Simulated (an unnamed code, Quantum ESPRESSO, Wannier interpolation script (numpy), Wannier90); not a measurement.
# BaAlGe: spin Hall conductivity from Wannier functions, part 3 of 3

Wanted: a Wannier model of BaAlGe with spin–orbit coupling and its spin Hall conductivity.

Quantum ESPRESSO and Wannier90; PBE, plane waves, spinors with spin–orbit coupling; Wannier interpolation.

So far. Step 8 (Interpolation on dense meshes): The model follows the run's bands within 1.5 eV of the Fermi energy to 43 meV r.m.s. and 165 meV at worst, inside the 50 and 400 meV that were set as limits. Step 8 (Interpolation on dense meshes): On the meshes from coarse to fine the spin Hall component z:xy at 100 K reads -66, -70 and -69 (hbar/e) S/cm. The last step changes it by about 1 %, so at the Fermi energy the sum has settled for this model.

### 9. Spin Hall conductivity by postw90

Level of this step: PBE plane-wave DFT on spinors with spin-orbit coupling, PseudoDojo norm-conserving fully relativistic potentials; Wannier interpolation, rigid bands, intrinsic parts (Wannier90).

postw90 gives one component by its own formula, as a check of size and sign.

w.win reads:

```
(the same file with)
berry = true
berry_task = shc
shc_method = qiao
berry_kmesh = 20 20 15
shc_alpha = 1
shc_beta = 2
shc_gamma = 3
kubo_adpt_smr = false
kubo_smr_fixed_en_width = 0.02
fermi_energy_min = 7.2812
fermi_energy_max = 9.2812
fermi_energy_step = 0.1
```

Started as:

```bash
OMP_NUM_THREADS=1 mpirun -n 4 postw90.x w > shc.out
```

Output:

```text
[excerpt: banners, tables of k-points and intermediate centres left out]
                                    SYSTEM
                                    ------
                              Lattice Vectors (Ang)
                    a_1     4.352617   0.000000   0.000000
                    a_2    -2.176308   3.769477   0.000000
                    a_3     0.000000   0.000000   5.227767
                   Unit Cell Volume:      85.77244  (Ang^3)
                        Reciprocal-Space Vectors (Ang^-1)
                    b_1     1.443542   0.833429  -0.000000
                    b_2     0.000000   1.666859   0.000000
                    b_3     0.000000  -0.000000   1.201887
 *----------------------------------------------------------------------------*
 |   Site       Fractional Coordinate          Cartesian Coordinate (Ang)     |
 +----------------------------------------------------------------------------+
 | ba   1   0.00000   0.00000   0.00000   |    0.00000   0.00000   0.00000    |
 | al   1   0.66667   0.33333   0.50000   |    2.17631   1.25649   2.61388    |
 | ge   1   0.33333   0.66667   0.50000   |   -0.00000   2.51298   2.61388    |
 *----------------------------------------------------------------------------*
 *-------------------------------- POSTW90 -----------------------------------*
 |  Number of Wannier Functions               :                34             |
 |  Number of electrons per state             :                 1             |
 |  Scissor shift applied to conduction bands :             0.000             |
 |  Number of valence bands                   :       not defined             |
 |  Fermi energy     :      21 steps from    7.281 to    9.281 eV             |
 |  Output verbosity (1=low, 5=high)          :                 1             |
[... cut ...]
 +----------------------------------------------------------------------------+
 | Completeness relation is fully satisfied [Eq. (B1), PRB 56, 12847 (1997)]  |
 +----------------------------------------------------------------------------+
 |                  b_k Vectors (Ang^-1) and Weights (Ang^2)                  |
 |                  ----------------------------------------                  |
 |            No.         b_k(x)      b_k(y)      b_k(z)        w_b           |
 |            ---        --------------------------------     --------        |
 +----------------------------------------------------------------------------+
 |                           b_k Directions (Ang^-1)                          |
 |                           -----------------------                          |
 |            No.           x           y           z                         |
 |            ---        --------------------------------                     |
 +----------------------------------------------------------------------------+
 Reading restart information from file w.chk :
 written on   at 20:08:44 ... done
 Reading overlaps from w.mmn in get_AA_R
 Reading spin matrices from w.spn in get_SS_R : Created
 Reading spin matrices from w.spn in get_SHC_R : Created
 Reading overlaps from w.mmn in get_SHC_R
 Properties calculated in module  b e r r y
   * Spin Hall Conductivity
     Qiao's SHC (Phys.Rev.B 98.214402)
     Fermi energy scan
 Calculation started
 Interpolation grid: 20 20 15
 Using fixed smearing
       fixed smearing width    0.020 eV
 Output data files related to Spin Hall conductivity:
   * w-shc-fermiscan.dat
 All done: postw90 exiting
```

Hardware: 4 MPI ranks of Arm Neoverse V1, shared host.

T = 0 K, mesh [20, 20, 15]. Spin Hall conductivity, z:xy against shift of the Fermi energy, zero at the Fermi energy typed for the model:

```
shift of the Fermi energy (eV)  spin Hall conductivity, z:xy ((hbar/e) S/cm)
                        -1.000                                           335
                        -0.900                                           224
                        -0.800                                          22.2
                        -0.700                                          11.9
                        -0.600                                          11.9
                        -0.500                                           5.3
                        -0.400                                          14.7
                        -0.300                                            42
                        -0.200                                         -30.4
                        -0.100                                         -53.4
                         0.000                                         -54.8
                         0.100                                          -104
                         0.200                                         -60.1
                         0.300                                          -258
                         0.400                                          -240
                         0.500                                         -75.7
                         0.600                                          -159
                         0.700                                          -187
                         0.800                                          -188
                         0.900                                          -134
                         1.000                                          33.8
```

The scan is centred on the Fermi energy typed for the model. At zero temperature and on this coarse mesh it is a rough check: at zero shift it gives -54.8, and the dense sum at 100 K gave -69.3 for this component.

### 10. Size in conductance quanta

The volume an atom is 28.59 Å³, and its cube root, d = 3.06 Å, serves as a length scale. One conductance quantum over that length gives (e²/h)/d = 3.874×10⁻⁵ S / 3.06×10⁻⁸ cm = 1266 S/cm. The computed -69 (ħ/e) × S/cm is -0.05 of that. For a sample with a resistivity of 50 μΩ cm (σ = 2×10⁴ S/cm, a value assumed for the example) the spin Hall angle, θ = (2e/ħ) σ_s/σ, would be 2 × -69/20000 = -0.69 %; authors who leave out the factor 2 quote half of that.

### 11. Summary of results

| Item | Value |
| --- | --- |
| spin Hall conductivity z:xy (spin:current,field) at 100 K | -69 (hbar/e) S/cm |
| Wannier functions | 34, miss along the path 43 meV r.m.s. near the Fermi energy |

In words: The spin Hall conductivity z:xy is -69 (hbar/e) S/cm, a small value. The largest component of the tensor is another one, x:zy with 252 on the last mesh and 252 on the one before. The curvature on the map reaches about 27 Å². Only the intrinsic part is computed; wherever there are carriers, scattering adds side-jump and skew parts of either sign. The cell comes from a database of computed structures and need not be a phase that has been made.

[Logs and program files are shortened in this print: banners, set-up blocks, solver, clock and traceback lines can be left out without a mark of their own.]

[Logs are printed without paths, hosts, clocks, repeated set-up lines and the standing remarks that a program may print on its own settings, such as how far it seeks lower states.]

[Hosts, paths, dates, database ids (printed as entryN), source tags and the programs' standing remarks are cut or masked in the printed files.]

[Where a cell is said to come from a database of computed structures, the database is the Materials Project.]

[Lattice constants of own cells that a recipe calls measured were typed without a cited source.]

[This study's Quantum ESPRESSO runs used version 7.5.]
